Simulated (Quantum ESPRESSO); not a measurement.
# Angle-resolved view of the (111) face of bcc Li (12-atom slab), part 2 of 2

How far below the vacuum do the levels of the (111) face of bcc Li (12-atom slab) lie, and where along the normal do they sit?

Quantum ESPRESSO 7.5; DFT, LDA, plane waves, ultrasoft GBRV pseudopotentials, scalar-relativistic.

So far. Step 2 (The crystal that the slab is cut from: self-consistent …): The run ends at a pressure of -1.56 GPa. Step 4 (Projected DOS and spectra): At the Fermi level the DOS is 0.51 states/eV a cell, and on the broadened curves Li 2p holds 90 % of the total there.

### 8. Bands by layer

The bands are solved at chosen points on the fixed potential, and their plane-wave coefficients give each state's share by layer.

bands.in

```
&control
  calculation = 'bands'
  prefix = 'pes'
  outdir = './tmp'
  pseudo_dir = './pp'
  verbosity = 'high'
/
&system
  ibrav = 0
  nat = 12
  ntyp = 1
  ecutwfc = 40.0
  ecutrho = 200.0
  occupations = 'smearing'
  nbnd = 35
  smearing = 'fd'
  degauss = 0.00367
/
&electrons
  conv_thr = 1.2e-08
  mixing_beta = 0.3
  electron_maxstep = 120
  mixing_mode = 'local-TF'
  diago_full_acc = .true.
/
ATOMIC_SPECIES
Li 6.9400 li_lda_v1.4.uspp.F.UPF
CELL_PARAMETERS angstrom
 4.962899560 0.000000000 0.000000000
 2.481449780 4.297995090 0.000000000
 0.000000000 0.000000000 24.143523710
ATOMIC_POSITIONS crystal
Li 0.000000000 0.000000000 0.723893440
Li 0.333333330 0.333333330 0.677872140
Li 0.666666670 0.666666670 0.649132780
Li 0.000000000 0.000000000 0.603535640
Li 0.333333330 0.333333330 0.562939090
Li 0.666666670 0.666666670 0.520979700
Li 0.000000000 0.000000000 0.479020300
Li 0.333333330 0.333333330 0.437060910
Li 0.666666670 0.666666670 0.396464360
Li 0.000000000 0.000000000 0.350867220
Li 0.333333330 0.333333330 0.322127860
Li 0.666666670 0.666666670 0.276106560
K_POINTS crystal
38
 -0.33333333 0.33333333 0.00000000 1
 -0.37500000 0.31250000 0.00000000 1
 -0.41666667 0.29166667 0.00000000 1
 -0.45833333 0.27083333 0.00000000 1
 0.50000000 0.25000000 0.00000000 1
 0.45833333 0.22916667 0.00000000 1
 ! [... 30 more points ...]
 -0.37500000 0.25000000 0.00000000 1
 -0.35416667 0.29166667 0.00000000 1
```

On the command line:

```bash
$ OMP_NUM_THREADS=1 mpirun -n 8 pw.x -nk 8 -in bands.in > bands.out
```

The job ended after 3.3 min (8 MPI ranks of Arm Neoverse N1, shared host).

A(k,E), total over k along the path and E. Zero: Fermi level.

Ten even steps from '_' (0.0 eV⁻¹) to '@' (9.0 eV⁻¹), each cell a mean:
```
____________..--==**####--**##++====++++==========::________
____......::--::::--**%%@@%%##++==--::::::::::::::::......__
------::::::::::----::++##**--::::--==--::::::::::::::::----
......::--::::--::==++==::--++==--::..::----------::::......
------....::----==++::______..======----::::::::::--::::----
==--::--==----++==::..........::------==--==------::--==--==
::==++----++**==..______________..--==--------========::::::
==----++**==..__..................__..----::::....::==++====
++++**==............____________......::::--::::::::::--==++
++==::......______..............______..::--------====++++++
__..::::..__..........______..............::----------::..__
______..::::::..____..........____....::::..________________
__________....::::::::::..::::::::::::..____________________
__________________................__________________________
____________________________________________________________
____________________________________________________________
____________________________________________________________
____________________________________________________________
____________________________________________________________
____________________________________________________________
____________________________________________________________
____________________________________________________________
```
Columns: k along the path (Å⁻¹) from 0 to 2.00; rows upwards: E (eV) from -7.7 to 3.49.

A(k,E), top over k along the path and E. Zero: Fermi level.

Ten even steps from '_' (0.00 eV⁻¹) to '@' (2.43 eV⁻¹), each cell a mean:
```
____..______..::--==++##==**##==----====----------..________
......::::--==--::--++**@@##**++==--::::::::::::::--::::....
++++====--------==----++++++==----==++==--------::::--====++
......------------==++--::--++++==--::::==========--::......
====--::..::----++==::______..--========----::::--------====
==--::==++--====--::::::::::::::::------======--------==--==
::==++----++++--....____________..--==--------========::::::
==----++++--..__....::::::::::....__..::--::::....::==++====
++++++--............__________..........::--::----::::::==++
----::..::....____..............______..::::--============--
____..::......::::......____......::......::::::::::....____
________..::::....__............__....::....________________
____________....::::::::::::::::::....______________________
______________________......________________________________
____________________________________________________________
____________________________________________________________
____________________________________________________________
____________________________________________________________
____________________________________________________________
____________________________________________________________
____________________________________________________________
____________________________________________________________
```
Columns: k along the path (Å⁻¹) from 0 to 2.00; rows upwards: E (eV) from -7.7 to 3.49.

A(k,E), middle over k along the path and E. Zero: Fermi level.

Ten even steps from '_' (0.00 eV⁻¹) to '@' (2.92 eV⁻¹), each cell a mean:
```
______________::==**##++--++**++====++************--________
__________..::::..--**%%##%%##++==--::::::------::..________
________..::....--::..++@@**::::::------::............______
____..::::..::--::::++++::==**==::::..::::------::......____
::::::....::--::==**--______::++++----::::::....::::::::::::
==--::====----++**::..........::======++------::::::--======
--++**--::==##==..______________..----::--====++**++==------
++----++##**::____..............____::==------::::--****++++
==++##**::..........____________....::::----::------::--====
@@**::..::....____..............______..::==----------++##@@
..::--::..__............____................==****++++--....
______::--::....____..........____......----..______________
__________..------::..........::::----::____________________
________________..::::------::::..__________________________
____________________________________________________________
____________________________________________________________
____________________________________________________________
____________________________________________________________
____________________________________________________________
____________________________________________________________
____________________________________________________________
____________________________________________________________
```
Columns: k along the path (Å⁻¹) from 0 to 2.00; rows upwards: E (eV) from -7.7 to 3.49.

Peaks of A(k,E) at the labelled points: for each region the eleven nearest the zero at most, each over 6 % of that point's highest, and the highest may be left out; weight and spread sum the levels within three half widths or 0.3 eV, so near peaks share levels. Peaks of the spectral function, the first 40 of 81 rows:

```tsv
point	weight on	E (eV)	A (1/eV)	weight near the peak	rms spread of levels (eV)
K	total	-1.32	10.2	3	0.001
K	total	-0.92	10.2	3	0.01
K	total	-0.12	9.58	3	0.018
K	total	0.72	6.89	2	0
K	total	1.06	4.08	1	0
K	total	1.42	3.683	1	0
K	total	2.38	6.496	2	0
K	top	-1.32	1.618	0.447	0.001
K	top	-0.92	3	0.909	0.01
K	top	-0.12	2.668	0.836	0.017
K	top	0.72	1.759	0.497	0
K	top	1.06	1.46	0.379	0
K	top	1.42	1.253	0.34	0
K	top	2.38	2.897	0.898	0
K	middle	-1.32	5.517	1.686	0.001
K	middle	-0.92	2.367	0.628	0.01
K	middle	-0.12	3.971	1.255	0.018
K	middle	0.72	2.808	0.843	0
K	middle	1.04	0.797	0.152	0
K	middle	1.42	0.703	0.183	0
K	middle	2.38	0.366	0.103	0
Γ	total	-3.32	3.404	1	0
Γ	total	-2.92	3.445	1	0
Γ	total	-2.16	3.315	1	0
Γ	total	-1.22	3.299	1	0
Γ	total	-0.26	3.316	1	0
Γ	total	0.82	3.362	1	0
Γ	total	1.8	3.904	1	0
Γ	total	2.36	10.69	4	0.057
Γ	total	2.86	12.36	6	0.103
Γ	top	-3.32	0.496	0.134	0
Γ	top	-2.92	1.023	0.307	0
Γ	top	-2.16	1.036	0.315	0
Γ	top	-1.22	0.959	0.29	0
Γ	top	-0.26	1.076	0.326	0
Γ	top	0.82	1.177	0.355	0
Γ	top	1.8	1.169	0.319	0
Γ	top	2.36	1.885	0.65	0.057
Γ	top	2.86	3.619	1.726	0.094
Γ	middle	-3.32	1.92	0.588	0
```

States with weight above 0.08 nearest the zero at K of the zone, within the window kept, -3.3 to 3.6 eV (levels that the program groups as degenerate share a row):

```tsv
E (eV)	weight, total	weight, top	weight, middle
-1.32	2.00	0.31	1.12
-1.32	1.00	0.14	0.56
-0.92	2.00	0.62	0.44
-0.90	1.00	0.29	0.18
-0.14	2.00	0.59	0.80
-0.10	1.00	0.25	0.46
0.72	2.00	0.50	0.84
1.06	1.00	0.38	0.15
1.43	1.00	0.34	0.18
2.38	2.00	0.90	0.10
```

States with weight above 0.08 nearest the zero at Γ of the zone, within the window kept, -3.3 to 3.6 eV (levels that the program groups as degenerate share a row):

```tsv
E (eV)	weight, total	weight, top	weight, middle
-2.15	1.00	0.32	0.35
-1.21	1.00	0.29	0.34
-0.26	1.00	0.33	0.21
0.83	1.00	0.35	0.26
1.80	1.00	0.32	0.18
2.27	2.00	0.34	1.06
2.38	2.00	0.31	1.08
2.70	2.00	0.65	0.42
2.81	1.00	0.30	0.18
2.88	2.00	0.65	0.36
```

States with weight above 0.08 nearest the zero at M of the zone, within the window kept, -3.3 to 3.6 eV (levels that the program groups as degenerate share a row):

```tsv
E (eV)	weight, total	weight, top	weight, middle
-1.41	1.00	0.31	0.22
-1.40	1.00	0.30	0.20
-0.63	1.00	0.32	0.35
-0.62	1.00	0.26	0.45
0.18	1.00	0.25	0.42
0.35	1.00	0.15	0.55
0.42	1.00	0.33	0.25
0.81	1.00	0.33	0.18
1.19	1.00	0.32	0.22
1.77	1.00	0.38	0.15
```

### 9. Other settings: self-consistent run

The geometry of step 6 again, with the cutoff, the density grid and the solver changed.

This step: DFT, LDA, plane waves, ultrasoft GBRV pseudopotentials, scalar-relativistic; changed: diagonalization = "paro", ecutwfc = 30 (Quantum ESPRESSO 7.5).

Other settings are tried.

scf.in

```
&control
  calculation = 'scf'
  prefix = 'pes'
  outdir = './tmp'
  pseudo_dir = './pp'
  tprnfor = .true.
/
&system
  ibrav = 0
  nat = 12
  ntyp = 1
  ecutwfc = 30.0
  ecutrho = 150.0
  occupations = 'smearing'
  nbnd = 35
  smearing = 'fd'
  degauss = 0.00367
/
&electrons
  conv_thr = 1.2e-08
  mixing_beta = 0.3
  electron_maxstep = 120
  mixing_mode = 'local-TF'
  diagonalization = 'paro'
/
ATOMIC_SPECIES
Li 6.9400 li_lda_v1.4.uspp.F.UPF
CELL_PARAMETERS angstrom
 4.962899560 0.000000000 0.000000000
 2.481449780 4.297995090 0.000000000
 0.000000000 0.000000000 24.143523710
ATOMIC_POSITIONS crystal
Li 0.000000000 0.000000000 0.723893440
Li 0.333333330 0.333333330 0.677872140
Li 0.666666670 0.666666670 0.649132780
Li 0.000000000 0.000000000 0.603535640
Li 0.333333330 0.333333330 0.562939090
Li 0.666666670 0.666666670 0.520979700
Li 0.000000000 0.000000000 0.479020300
Li 0.333333330 0.333333330 0.437060910
Li 0.666666670 0.666666670 0.396464360
Li 0.000000000 0.000000000 0.350867220
Li 0.333333330 0.333333330 0.322127860
Li 0.666666670 0.666666670 0.276106560
K_POINTS automatic
12 12 1 0 0 0
```

On the command line:

```bash
$ OMP_NUM_THREADS=1 mpirun -n 8 pw.x -nk 8 -in scf.in > scf.out
```

Elapsed: 2.7 min, on 8 MPI ranks; 21 min of CPU time.

Residual by cycle:

cycle, log10 residual and a bar from the least value:
```
        1        1.5 ##############################
        2        1.3 #############################
        3        0.3 ##########################
        4       -0.8 ######################
        5       -1.6 ####################
        6       -2.5 #################
        8       -3.5 #############
        9       -3.6 #############
       10       -4.8 #########
       11       -6.3 ####
       12       -6.6 ###
       13       -7.6
```

The run finished with changed settings (diagonalization = "paro" and ecutwfc = 30); it serves as a test.

### 10. Other settings: planar potential

pp.in

```
&inputpp
  prefix = 'pes'
  outdir = './tmp'
  filplot = 'v.dat'
  plot_num = 11
/
```

average.in

```
1
v.dat
1.0
400
3
3.779
```

On the command line:

```bash
$ OMP_NUM_THREADS=1 pp.x -in pp.in > pp.out
$ OMP_NUM_THREADS=1 average.x < average.in > average.out
```

The job ended after 1.9 s (1 MPI rank).

The run finished with changed settings (diagonalization = "paro" and ecutwfc = 30); it serves as a test.

### 11. Results

```yaml
work_function: 3.00 eV
states_held_at_the_top: 2.38 eV at K (45 % on each face)
```

In words: The Fermi level of the (111) face of bcc Li (12-atom slab) lies 3.00 eV below the vacuum. 1 level of weight over 0.3 between −3.0 and 3.0 eV at the labelled points keeps to the outer layers (over 36 % in the top region, under 6 % in the middle), as surface states do; it lies at 2.38 eV (K), an empty state that only inverse or two-photon photoemission would see. The slab's own atoms span 10.8 Å, so bulk bands appear as a few quantum-well levels, and states of the two faces can mix.

[Logs are printed without paths, hosts, clocks, repeated set-up lines and the standing remarks that a program may print on its own settings, such as how far it seeks lower states.]

[Hosts, paths, dates, database ids (printed as entryN), source tags and the programs' standing remarks are cut or masked in the printed files.]

[Maps of the electrostatic potential energy from the unnamed code leave out the sawtooth potential of an applied field or a dipole correction, so their vacuum need not be flat; work functions include it.]
